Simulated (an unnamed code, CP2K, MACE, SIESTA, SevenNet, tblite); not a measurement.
## NaBF4(111) slab with Pt (102 atoms) in other programs, against a plane-wave reference

How near do other programs and methods come to a plane-wave reference for NaBF4(111) slab with Pt (102 atoms)? A plane-wave run serves as the reference.

Program: the unnamed code. Level of theory: Kohn-Sham DFT, PBE, PAW, plane waves. Results are calculated unless marked as measured.

## Step 1: The starting structure

The cell holds 102 atoms: 16 Na, 16 B, 64 F and 6 Pt. Its edges and angles: a = 9.238 Å, b = 18.542 Å, c = 25.152 Å, α = 90.0°, β = 90.0°, γ = 62.8°. It derives from NaBF4 (Cmcm (measured, COD)). Cmcm (COD entry) NaBF4 (cell 6.837, 6.262, 6.792, 90, 90, 90), (111) slab of 2 repeat layers, 1 x 2 surface cells, 16 Å of vacuum; atoms within 2.29 Å of the bottom held; 6 Pt on top sites; displaced by a Gaussian of 0.03 Å. Then every atom was moved at random, 0.05 Å r.m.s. a Cartesian component. Regions: slab, 96 atoms (16 Na, 16 B and 64 F); Pt adsorbates, 6 atoms (6 Pt). Vacuum lies along c.

## Step 2: Reference: unnamed code, plane waves

The PAW files are the set soft_2.

Contents of input.yaml:

```yaml
crystal:
  lattice:
    - [9.23781, 0.0, 0.0]
    - [8.48932, 16.48467, 0.0]
    - [0.0, 0.0, 25.152]
  atoms:
    - { symbol: Na, position: [0.7145, 0.22934, 0.37104] }
    - { symbol: Na, position: [0.27652, 0.25773, 0.40022] }
    - { symbol: Na, position: [0.7149, 0.47871, 0.37116] }
    - { symbol: Na, position: [0.27077, 0.00702, 0.39925] }
    [... 92 atom lines left out ...]
    - { symbol: Pt, position: [0.52311, 0.55325, 0.63118] }
    - { symbol: Pt, position: [0.52304, 0.05027, 0.63063] }
    - { symbol: Pt, position: [0.19682, 0.88661, 0.6792] }
    - { symbol: Pt, position: [0.8149, 0.19623, 0.65953] }
    - { symbol: Pt, position: [0.20641, 0.38369, 0.68101] }
    - { symbol: Pt, position: [0.82683, 0.68566, 0.65888] }
kpoints:
  mp_grid: { grid: [1, 1, 1] }
hamiltonian:
  xc: pbe
scf:
  occupations: { method: fermi_dirac, width: 0.05 }
output:
  forces: true
  eigenvalues: true
  populations: true
```

Launch:

```bash
> dft run input.yaml --threads 4 --pin off --max-ram 15872MiB --backend cpu --events-out ev --progress --plain --runs-dir out
```

Output:

```text
[...]
Pseudopotentials: kind: paw
Pseudopotential: Na, paw, valence charge 9, recommended cutoff 420 eV (normal), Na.paw
Pseudopotential: B, paw, valence charge 3, recommended cutoff 420 eV (normal), B.paw
Pseudopotential: F, paw, valence charge 7, recommended cutoff 420 eV (normal), F.paw
Pseudopotential: Pt, paw, valence charge 18, recommended cutoff 420 eV (normal), Pt.paw
[... 5 lines on functional and potentials left out ...]
Crystal: 102 atoms, lattice volume = 3830.203 Å³
Basis set: ecut = 420 eV, 74921 PW (Γ), exchange–correlation on 128×250×360 points (8 copies of the dense FFT grid, shifted against one another)
Bands: 476, of which v1, the nominal top of the filled ones, is band 374 counted from 1 (373 counted from 0)
Symmetry: 1 space group operations
Space group: P1 (ITA 1), of the structure as read, at distance tolerance 1.6e-4 Å
k-points: 1
[... 9 lines on functional and potentials left out ...]
Initial density: superposition of atomic densities (neutral atoms: chi_scale 0, normalization atom), corrected by the library's trained network
Initial wavefunctions: pseudopotential atomic-orbital guess
[...]
SCF iter   1: F=—  HF=-153190.384724 eV  |F-HF|=—  |Δ(HF+E_count)|=         —  Δρ=8.47e-3  dr2=6.04e0  ethr=1.77e-3  ⟨swp⟩=7.0  Hψ=2111  notcnv=0  defer=31
preconditioner: auto → Resta (q_TF=auto, 2.078 Å⁻¹)  ε∞=2.0  [insulator: Δε(μ)=0.593 eV  Ē_g=14.340 eV  σ=0.050 eV  W_gap=0.99  n_scr=580 (ndim 8)  ℏωp=14.0 eV  f_vac=0.618  D(μ)=0.45/eV (n_scr^D=0)  ε∞_Penn≈2.0  vacuum switching on, ρ_ref=1.5e-2 e/Å³]
[...]
SCF iter  27: F=—  HF=-153189.330693 eV  |F-HF|=—  |Δ(HF+E_count)|=   4.96e-7  Δρ=1.87e-6  dr2=2.20e-7  ethr=8.43e-11  ⟨swp⟩=2.0  Hψ=414  notcnv=0  defer=81
SCF iter  28: F=-153189.330694 eV  HF=-153189.330693 eV  |F-HF|=6.25e-7  |Δ(HF+E_count)|=   1.33e-7  Δρ=1.08e-6  dr2=7.03e-8  ethr=1.34e-11  ⟨swp⟩=18.0  Hψ=2612  notcnv=0
SCF 1 converged in 28 iterations: F = -153189.330694 eV  dr2 = 7.03e-8
[...]
SCF converged after 28 iterations
Free energy (F): -153189.330694 eV
Harris-Foulkes:  -153189.330693 eV  (|F-HF|=6.25e-7)
Internal energy: -153189.090203 eV  (E = F + TS)
E sigma→0 (E₀):  -153189.210448 eV
Entropy (-TS):   -0.240491 eV (-2.358 meV/atom)
Fermi energy:    -1.589095 eV
--- Per-component energies (eV) ---
[...]
Σ components = -153189.330694   (vs F -153189.330694, Δ=0.00e0)
--- Forces (eV/Å), atoms counted from 1 ---
  atom   1  Na    -0.85155843     0.18857406    -0.02212861
  atom   2  Na     0.58467114    -0.30362899    -0.29197178
  atom   3  Na    -1.12361438     0.04677166    -0.13002196
  atom   4  Na     0.81812500    -0.19719164    -0.17774864
[...]
atom 102  Pt     0.01772379    -0.23986626     0.79648649
  max |Σ_I F_I| component: 1.06e-4 eV/Å
--- Band table (eV) ---
  k-point 0: bands = ["-99.1576", "-98.8328", "-97.9048", "-97.9009", [... 460 levels ...], "6.0981", "6.1561", "6.1938", "6.2330", "6.2567", "6.2803", "6.3177", "6.3348", "6.3751", "6.4475", "6.4636", "6.5020"]
--- Löwdin populations: 102 sites ---
  site symbol       q [e]
     0     Na      8.1626
     1     Na      8.1938
     2     Na      8.1634
[...]
101     Pt     17.9188
  spilling = 0.004890 (of n_electrons = 748.000000)
```

Run time: 2.2 min. Hardware: 4 threads of Arm Neoverse V1, shared host; peak memory 5 GiB.

Read from the output:

```yaml
free_energy: -153189.3307 eV
free_energy_per_atom: -1501.8562 eV/atom
scf_cycles: 28
r_m_s_force_component: 1.851 eV/Å
longest_force: 10.76 eV/Å
fermi_energy: -1.589 eV
levels_partly_filled_by_over_2_per_cent: 9
spilling_of_the_projection: 0.00489
```

Neighbours are counted within 1.72 Å (F-B), 2.97 Å (F-Na), 2.26 Å (F-Pt), 2.46 Å (B-Pt).

Length of the force by element and coordination:

```csv
element,coordination,atoms,mean length of the force (eV/Å),spread,least,most
B,all,16,4.33,2.01,0.616,7.72
B,3,6,5.24,0.978,3.55,6.06
B,4,10,3.79,2.26,0.616,7.72
F,all,64,2.25,1.97,0.238,10.8
F,2,20,1.79,0.971,0.238,3.04
F,3,44,2.46,2.25,0.344,10.8
Na,all,16,0.711,0.253,0.257,1.13
Na,6,8,0.731,0.244,0.402,1.13
Na,8,8,0.690,0.260,0.257,0.965
Pt,all,6,3.12,2.71,0.832,8.33
Pt,0,2,1.18,0.0148,1.16,1.19
Pt,1,2,1.55,0.716,0.832,2.26
Pt,2,2,6.64,1.69,4.96,8.33
```

Löwdin charges by element and coordination (they lack the spilled electrons, 0.036 e an atom on average):

```csv
element,coordination,atoms,mean charge (e),spread,least,most
B,all,16,0.854,0.0794,0.691,0.989
B,3,6,0.912,0.0729,0.787,0.989
B,4,10,0.820,0.0609,0.691,0.855
F,all,64,-0.370,0.136,-0.775,-0.125
F,2,20,-0.420,0.212,-0.775,-0.234
F,3,44,-0.348,0.0687,-0.499,-0.125
Na,all,16,0.809,0.0181,0.779,0.837
Na,6,8,0.816,0.0239,0.779,0.837
Na,8,8,0.803,0.0027,0.798,0.806
Pt,all,6,0.125,0.0544,0.0685,0.209
Pt,0,2,0.0841,0.0156,0.0685,0.0997
Pt,1,2,0.0915,0.0103,0.0812,0.102
Pt,2,2,0.200,0.0092,0.191,0.209
```

By region:

```csv
region,atoms,mean length of the force (eV/Å)
slab,96,2.34
Pt adsorbates,6,3.12
```

The levels nearest the highest filled one (over half full), pooled over k-points and spins:

```csv
level less the highest filled one (eV),occupation
-0.104,1.97
-0.0802,1.96
-0.0624,1.94
-0.0588,1.93
-0.008,1.82
0,1.79
0.197,0.29
0.224,0.18
0.274,0.07
0.294,0.047
0.308,0.036
0.365,0.012
```

## Step 3: The ladder

The programs:
- MACE: machine-learned potential, published weights.
- SIESTA 5.4.2: numerical atomic orbitals, whose automatically made sets are far from complete, with PseudoDojo norm-conserving potentials that we converted to its format (checked against plane waves on the same files for H, C, O, Si, Ge and Ca alone); labels give functional, basis size, energy shift and mesh cutoff.
- SevenNet: machine-learned potential, published weights.
- tblite 0.8.0: extended tight binding, driven from Python.

All use the same cell and atoms; the electronic-structure runs use the same k-mesh, and an electronic temperature of 580 K (0.05 eV) where levels are smeared.

Differences are against the plane-wave reference, forces as r.m.s. over components; share is that over the reference's r.m.s. force, slope the least-squares factor from reference forces to these. Total energies of different programs have different zeros and aren't compared.

```csv
run,"Δ force, r.m.s. (meV/Å)",share (%),slope,cores,CPU time,memory (GiB)
reference,-,-,-,4,8.4 min,5.0
MACE MP-0b3 medium potential,523,28.2,0.825,1,-,-
"SIESTA PBE, DZP, shift 0.01 Ry, mesh 100 Ry (coarse)",316,17.1,0.999,2,-,-
"SIESTA PBE, DZP, shift 0.01 Ry, mesh 500 Ry",306,16.6,1.001,2,-,-
"SIESTA PBE, TZP, shift 0.01 Ry, mesh 500 Ry",224,12.1,1.006,4,-,-
"SIESTA PBEsol, DZP, shift 0.01 Ry, mesh 500 Ry",249,13.5,0.983,2,-,-
SevenNet 0 potential,419,22.6,0.889,1,-,-
SevenNet l3i5 potential,437,23.6,0.947,1,-,-
tblite GFN1-xTB,606,32.8,0.736,1,-,-
```

Rows marked coarse were listed beforehand as settings not expected to be converged; some can still land near the reference.

CPU time is summed over cores on a shared host, where runs went side by side, so it is rough.

Runs without a result: CP2K GFN1-xTB, diagonalisation (not converged, the SCF not settling).

Mean charges by element (e), by run and scheme:

```csv
run,scheme,Na,B,F,Pt
reference,Löwdin,+0.81,+0.85,-0.37,+0.13
"SIESTA PBE, DZP, shift 0.01 Ry, mesh 500 Ry",Hirshfeld,+0.19,+0.22,-0.11,+0.11
"SIESTA PBE, TZP, shift 0.01 Ry, mesh 500 Ry",Hirshfeld,+0.20,+0.23,-0.12,+0.11
"SIESTA PBEsol, DZP, shift 0.01 Ry, mesh 500 Ry",Hirshfeld,+0.18,+0.21,-0.11,+0.10
tblite GFN1-xTB,Mulliken,+0.58,+0.73,-0.32,-0.03
```

The reference's Löwdin charges lack the electrons that the projection spills, 0.036 e an atom on average.

Within one program, basis, potentials and functional, energies share a zero. Each run against its twin at the usual cutoff or grid and solver:

```csv
run,twin,Δ energy (meV/atom),"Δ force, r.m.s. (meV/Å)"
"SIESTA PBE, DZP, shift 0.01 Ry, mesh 100 Ry","DZP, shift 0.01 Ry, mesh 500 Ry",-28.1,70.1
```

## Step 4: Outcome

| Property | Result |
| --- | --- |
| reference r.m.s. force component | 1.85 eV/Å |
| nearest in forces | SIESTA PBE, TZP, shift 0.01 Ry, mesh 500 Ry, 12 % |
| farthest in forces | tblite GFN1-xTB, 33 % |

The PBE runs in local orbitals, coarse settings apart, differ by 12 % (SIESTA PBE, TZP, shift 0.01 Ry, mesh 500 Ry) to 17 % (SIESTA PBE, DZP, shift 0.01 Ry, mesh 500 Ry); basis, grid and potentials can all enter. Tight binding differs by 33 % (tblite GFN1-xTB); it is another model, with fitted parameters of its own, and the xTB methods hold dispersion. Machine-learned potentials differ by 23 % (SevenNet 0 potential) to 28 % (MACE MP-0b3 medium potential); they were trained on other programs' data. Among those trained on PBE data the slope goes as low as 0.82, which softening far from their training structures can give, though the reference's k-sampling is untested too. Rows with another functional or a dispersion term differ by 13 % (SIESTA PBEsol, DZP, shift 0.01 Ry, mesh 500 Ry), which mixes the change of model with differences of basis and potentials. tblite GFN1-xTB needed 159 SCF steps. Runs with settings chosen to be coarse differ by 17 % (SIESTA PBE, DZP, shift 0.01 Ry, mesh 100 Ry), their programs' other errors included. Charges hang on model, scheme and program or settings: among these rows the mean for B runs from +0.21 to +0.85 e. In the reference: levels near the Fermi energy are neither full nor empty under the smearing, so no gap is quoted. In the reference: mean Löwdin charges: B +0.85, F -0.37, Na +0.81, Pt +0.13 e (they miss 0.49 % of the electrons, so they add up to more than the cell's charge). Periodic xTB results under one method name differ between programs and library versions. Machine-learned potentials mimic data converged in k, so the reference's own k-point error enters their differences. The published positions, changed by the recipe (random displacements or longer bonds to H), lie far from the minimum at this level of theory. The electronic-structure runs sample only Γ, in a cell whose shortest periodic width is 8 Å, which is coarse for a cell with partly filled levels. Spin–orbit coupling is left out, which matters for the levels of the heavy elements.

[Also dropped from logs without a mark: logging warnings of Python, and SIESTA's first energy breakdown and zero terms.]

[Logs are printed without paths, hosts, clocks, repeated set-up lines and the standing remarks that a program may print on its own settings, such as how far it seeks lower states.]

[Hosts, paths, dates, database ids (printed as entryN), source tags and the programs' standing remarks are cut or masked in the printed files.]
